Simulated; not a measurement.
# Starting-point dependence of the GW gap of Cs2TlCoF6 (Fm-3m), part 2 of 2

Aim: G0W0 for Cs2TlCoF6 (Fm-3m) on several starting functionals, at one mesh, band count and screening cutoff.

G0W0 on several functionals, plane waves, PAW. Known limits of the many-body steps: not at the basis limit; no spin polarisation; d states lean on the start; no spin-orbit coupling.

So far. Step 2 (G0W0 on LDA): The gap on the mesh goes from 1.01 eV to 3.26 eV, a correction of +2.25 eV. Between the two edge states, bare exchange in place of the xc potential would open the gap by 17.35 eV, and correlation takes back 15.10 eV.

In doubt: one-shot GW on d or f shells is unsure, so the values of those runs are not to be relied on; masses and optical values from hybrid runs of this build are listed as unsure, which bears on the screening that GW takes from such a start.

## (3) G0W0 on PBE

One-shot GW remembers its start. Another functional's orbitals and levels show by how much.

This step: G0W0 on PBE, plane waves, PAW; PAW set soft_1.

input.yaml

```yaml
crystal:
  lattice:
    - [0.0, 4.5913357458, 4.5913357458]
    - [4.5913357458, 0.0, 4.5913357458]
    - [4.5913357458, 4.5913357458, 0.0]
  atoms:
    - { symbol: Cs, position: [0.25, 0.25, 0.25] }
    - { symbol: Cs, position: [0.75, 0.75, 0.75] }
    - { symbol: Tl, position: [0.5, 0.5, 0.5] }
    - { symbol: Co, position: [0.0, 0.0, 0.0] }
    - { symbol: F, position: [0.206089, 0.206089, 0.793911] }
    - { symbol: F, position: [0.206089, 0.793911, 0.793911] }
    - { symbol: F, position: [0.793911, 0.793911, 0.206089] }
    - { symbol: F, position: [0.206089, 0.793911, 0.206089] }
    - { symbol: F, position: [0.793911, 0.206089, 0.793911] }
    - { symbol: F, position: [0.793911, 0.206089, 0.206089] }
kpoints:
  mp_grid: { grid: [4, 4, 4] }
hamiltonian:
  xc: pbe
  pseudopotentials: { kind: paw, paw: { folder: soft_1 } }
scf:
  occupations: { method: fixed }
gw:
  n_empty_bands: 1061
  ecut_chi: 180.0
  qp_bands: [v3, c3]
  qp_kpoints: band_edges
  screening: { model: contour_deformation }
```

Command:

```bash
> dft run input.yaml --threads 2 --pin off --max-ram 92160MiB --backend cuda --events-out ev --progress --plain --runs-dir out --devices 1 --max-vram 13GiB
```

Numbers of over 12 decimals in the logs are rounded to 6 here.

The log of the run:

```text
GPUs: using 1 of 1 available (devices: 1).
[...]
GPU FFT provider: cuFFT
GPU libraries: cuBLAS 13.8.2, cuFFT 12.4.0, cuSOLVER 12.3.4
Crystal: 10 atoms, lattice volume = 193.574 Å³
Basis set: ecut = 420 eV, 3767 PW (Γ)
Bands: 55, of which v1, the nominal top of the filled ones, is band 45 counted from 1 (44 counted from 0)
Symmetry: 48 space group operations
[...]
k-points: 8 of 64
[...]
GPU buffer pool allocated for 91125 grid points (all kernels)
[...]
SCF iter   1: F=—  HF=-32793.009182 eV  |F-HF|=—  |Δ(HF+E_count)|=         —  Δρ=3.12e-1  dr2=1.51e2  ethr=3.10e-3  ⟨swp⟩=4.9  Hψ=1391  notcnv=0  defer=63
[...]
SCF iter  14: F=-32770.449844 eV  HF=-32770.449844 eV  |F-HF|=7.00e-9  |Δ(HF+E_count)|=   9.21e-9  Δρ=2.71e-6  dr2=9.92e-9  ethr=1.11e-10  ⟨swp⟩=9.8  Hψ=1622  notcnv=0
SCF 1 converged in 14 iterations: F = -32770.449844 eV  dr2 = 9.92e-9
[...]
NSCF: frozen V_eff on 8 k-points
[...]
G₀W₀ screening: q 1/8
[... further progress lines ...]
[...]
SCF converged after 14 iterations
Free energy (F): -32770.449844 eV
[...]
Internal energy: -32770.449844 eV  (E = F + TS)
E sigma→0 (E₀):  -32770.449844 eV
Fermi energy:    5.236983 eV
[...]
--- Band table (eV; the first three rows and the last of 8) ---
  k-point 0: bands = [... 41 lower, 2.7597, 5.2297, 5.2297, 5.2297, 6.8603, 6.8603, 9.4643, 9.4643, ... 6 higher]
  k-point 1: bands = [... 41 lower, 3.3068, 5.2070, 5.2261, 5.2261, 6.7064, 6.7064, 9.3796, 9.7972, ... 6 higher]
  k-point 2: bands = [... 41 lower, 3.6120, 5.1785, 5.2215, 5.2215, 6.5730, 6.5730, 9.5098, 10.1229, ... 6 higher]
  k-point 7: bands = [... 41 lower, 3.0696, 5.1933, 5.1933, 5.2368, 6.6719, 7.0934, 9.8397, 9.8397, ... 6 higher]
[...]
0    43      5.2297   -41.9327     8.5286   -32.8017  0.6380     4.6061     4.6273  root
     0    44      5.2297   -41.9327     8.5286   -32.8017  0.6380     4.6061     4.6273  root
     0    45      5.2297   -41.9327     8.5286   -32.8017  0.6380     4.6061     4.6273  root
     0    46      6.8603   -24.2072    -6.7402   -32.6160  0.6611     8.6145     8.5289  root
     0    47      6.8603   -24.2072    -6.7402   -32.6160  0.6611     8.6145     8.5289  root
     0    48      9.4643    -7.1142    -3.4652   -11.2637  0.8141    10.1628    10.1486  root
     1    43      5.2070   -41.9179     8.5517   -32.7732  0.6362     4.5930     4.6140  root
     1    44      5.2261   -41.9626     8.5447   -32.8191  0.6374     4.6063     4.6273  root
[...]
2    46      6.5730   -22.6502    -6.5462   -30.8026  0.6779     8.2844     8.1792  root ?
     2    47      6.5730   -22.6502    -6.5462   -30.8026  0.6779     8.2844     8.1792  root ?
[...]
4    46      6.7200   -23.4299    -6.6419   -31.7037  0.6698     8.4530     8.3520  root ?
[...]
5    46      6.5716   -22.6165    -6.5546   -30.7782  0.6781     8.2836     8.1786  root ?
[...]
7    45      5.2368   -42.1591     8.5953   -32.9709  0.6367     4.6234     4.6438  root
     7    46      6.6719   -23.1657    -6.6193   -31.4147  0.6724     8.4001     8.3015  root
     7    47      7.0934   -24.1739    -6.4937   -32.2481  0.6591     8.7556     8.6740  root
     7    48      9.8397    -8.3957    -3.3842   -12.5042  0.7993    10.5707    10.5640  root
```

It took 73 s on 1 × NVIDIA H100 80GB HBM3 (shared by 6 runs) with 2 threads of AMD EPYC 7R13 (Zen 3), shared host; peak memory 3.8 GiB.

This step gave:

| Item | Value |
| --- | --- |
| bands summed | 1106 |
| RPA ε∞ on this mesh (eigenvalues) | 3.066, 3.066, 3.066 |
| plane waves in the screening matrix | 1067 |
| q-points in the mesh | 64 |
| G0W0 gap on the mesh | 3.535 eV |
| k of the valence top | 0, -0.5, -0.5 |
| k of the conduction bottom | 0, 0.25, -0.25 |
| starting gap on the mesh | 1.335 eV |
| Z at the valence top | 0.6367 |
| Z at the conduction bottom | 0.6781 |
| least direct G0W0 gap on the computed points | 3.549 eV |

Against the run with 4×4×4 mesh, 1061 empty bands, screening to 180 eV, PAW set soft_1 files on LDA, the gap moves by +0.27 eV, while the start moved by +0.32 eV.

## (4) G0W0 on HSE06

This step: G0W0 on HSE06, plane waves, PAW; PAW set soft_1.

Edit input.yaml of step 3 so:

```diff
@@ -19,3 +19,3 @@
 hamiltonian:
-  xc: pbe
+  xc: hse06
   pseudopotentials: { kind: paw, paw: { folder: soft_1 } }
```

The log of the run:

```text
GPUs: using 1 of 1 available (devices: 1).
[...]
davidson cushion auto → on  (no smearing: the cushion is to keep the highest requested band from converging to the state above it; pin scf.eigensolver.cushion to override)
[...]
GPU FFT provider: cuFFT
GPU libraries: cuBLAS 13.8.2, cuFFT 12.4.0, cuSOLVER 12.3.4
Crystal: 10 atoms, lattice volume = 193.574 Å³
Basis set: ecut = 420 eV, 3767 PW (Γ)
[...]
1    43      2.2879   -40.6891     7.0535   -33.8362  0.7306     2.4878     2.4885  root
     1    44      2.2879   -40.6891     7.0535   -33.8362  0.7306     2.4878     2.4885  root
[...]
7    45      2.4358   -22.2193     0.9709   -20.1349  0.8177     1.3089     1.3223  root
     7    46      7.4727   -21.7434    -6.3948   -29.3772  0.7400     8.7408     8.7117  root
     7    47      7.9121   -23.2183    -6.4675   -30.9304  0.7266     9.1904     9.1567  root
     7    48     10.2647    -7.7614    -3.0921   -11.5591  0.8529    10.9754    10.9703  root
[key lines of the parts left out:]
Free energy (F): -32781.432996 eV
Fermi energy:    2.905752 eV
```

It took 3.3 min on 1 × NVIDIA H100 80GB HBM3 (shared by 6 runs) with 2 threads; peak memory 4.2 GiB.

Numbers from this step:

- bands summed: 1106
- RPA ε∞ on this mesh (eigenvalues): 2.473, 2.473, 2.473
- plane waves in the screening matrix: 1067
- G0W0 gap on the mesh: 6.074 eV
- k of the valence top: 0.25, -0.5, -0.25
- k of the conduction bottom: 0, 0.25, -0.25
- starting gap on the mesh: 4.449 eV
- least direct G0W0 gap on the computed points: 6.087 eV

Against the run with 4×4×4 mesh, 1061 empty bands, screening to 180 eV, PAW set soft_1 files on PBE, the gap moves by +2.54 eV, while the start moved by +3.11 eV.

## (5) The starts together

All on the 4×4×4 mesh with 1061 empty bands and screening to 180 eV. Times are wall times on 1 × NVIDIA H100 80GB HBM3 (shared by 6 runs) with 2 threads of AMD EPYC 7R13 (Zen 3), shared host, good to a factor of about two.

```tsv
start	starting gap (eV)	shift (eV)	G0W0 gap (eV)	RPA ε∞ (harmonic mean)	Z (valence, conduction)	time
LDA	1.01	+2.25	3.26	3.22	0.62, 0.67	98 s
PBE	1.33	+2.20	3.53	3.07	0.64, 0.68	73 s
HSE06	4.45	+1.62	6.07	2.47	0.73, 0.75	3.3 min
```

The parts of the quasiparticle energy at the two band edges (eV; QP = start + Σx + Σc − Vxc):

```tsv
run	edge	start	Σx	Σc	Vxc	Z	QP
LDA	valence top	4.95	-41.99	8.52	-33.08	0.62	4.55
LDA	conduction bottom	5.97	-22.70	-6.59	-31.14	0.67	7.82
PBE	valence top	5.24	-42.16	8.59	-32.97	0.64	4.64
PBE	conduction bottom	6.57	-22.62	-6.55	-30.78	0.68	8.18
HSE06	valence top	2.26	-41.08	7.18	-34.14	0.73	2.50
HSE06	conduction bottom	7.35	-21.07	-6.28	-28.57	0.75	8.57
```

For a hybrid start, Vxc holds its share of exact exchange. Where G0W0 reorders the edges (HSE06), the two states listed lie further apart at the start than the starting gap.

## (6) Summary of results

- G0W0@LDA: 3.26 eV (start 1.01 eV)
- G0W0@PBE: 3.53 eV (start 1.33 eV)
- G0W0@HSE06: 6.07 eV (start 4.45 eV)
- known limits: not at the basis limit; no spin polarisation; d states lean on the start; no spin-orbit coupling

The starting gaps span 3.43 eV and the G0W0 gaps 2.81 eV. Between LDA and HSE06, 2.81 eV of the 3.43 eV survives, 82 %. HSE06 screens less than LDA (ε∞ 2.47 against 3.22). Of the 2.81 eV by which its G0W0 gap is higher, the correlation part gives +1.64 eV, and exchange with the one-particle terms, which follow the orbitals, +1.17 eV. The smallest correction, +1.62 eV, is on HSE06, the start nearest to reproducing itself. Bands and cutoff are finite, so the gap is not at the basis limit. The miss can reach some tenths of an eV and take either sign; the mesh is an error of its own. Where an edge is built on 6p states of lead, bismuth or thallium, scalar-relativistic gaps usually stand too wide, by a few tenths to over one eV. The runs have no spin polarisation. For a closed low-spin shell that is the natural state; where a d or f shell is open it is a constraint, and the gap is then not the crystal's own. With d states at the gap, one-shot GW leans hard on its start. The many-body steps are scalar-relativistic: spin-orbit coupling is not in them. The program marks a band-edge row as in doubt, so the gap is less sure than its digits.

[Paths, hosts, dates, memory and timing lines, banners, echoed tables and standing remarks are left out of the program output.]

[Logs are printed without paths, hosts, clocks, repeated set-up lines and the standing remarks that a program may print on its own settings, such as how far it seeks lower states.]

[Runs of the session that timed out or met a known fault of the program may be left out.]

[Cells called generated may have been cut or substituted from an entry of the Crystallography Open Database or the Materials Project.]

[Hosts, paths, dates, database ids (printed as entryN), source tags and the programs' standing remarks are cut or masked in the printed files.]
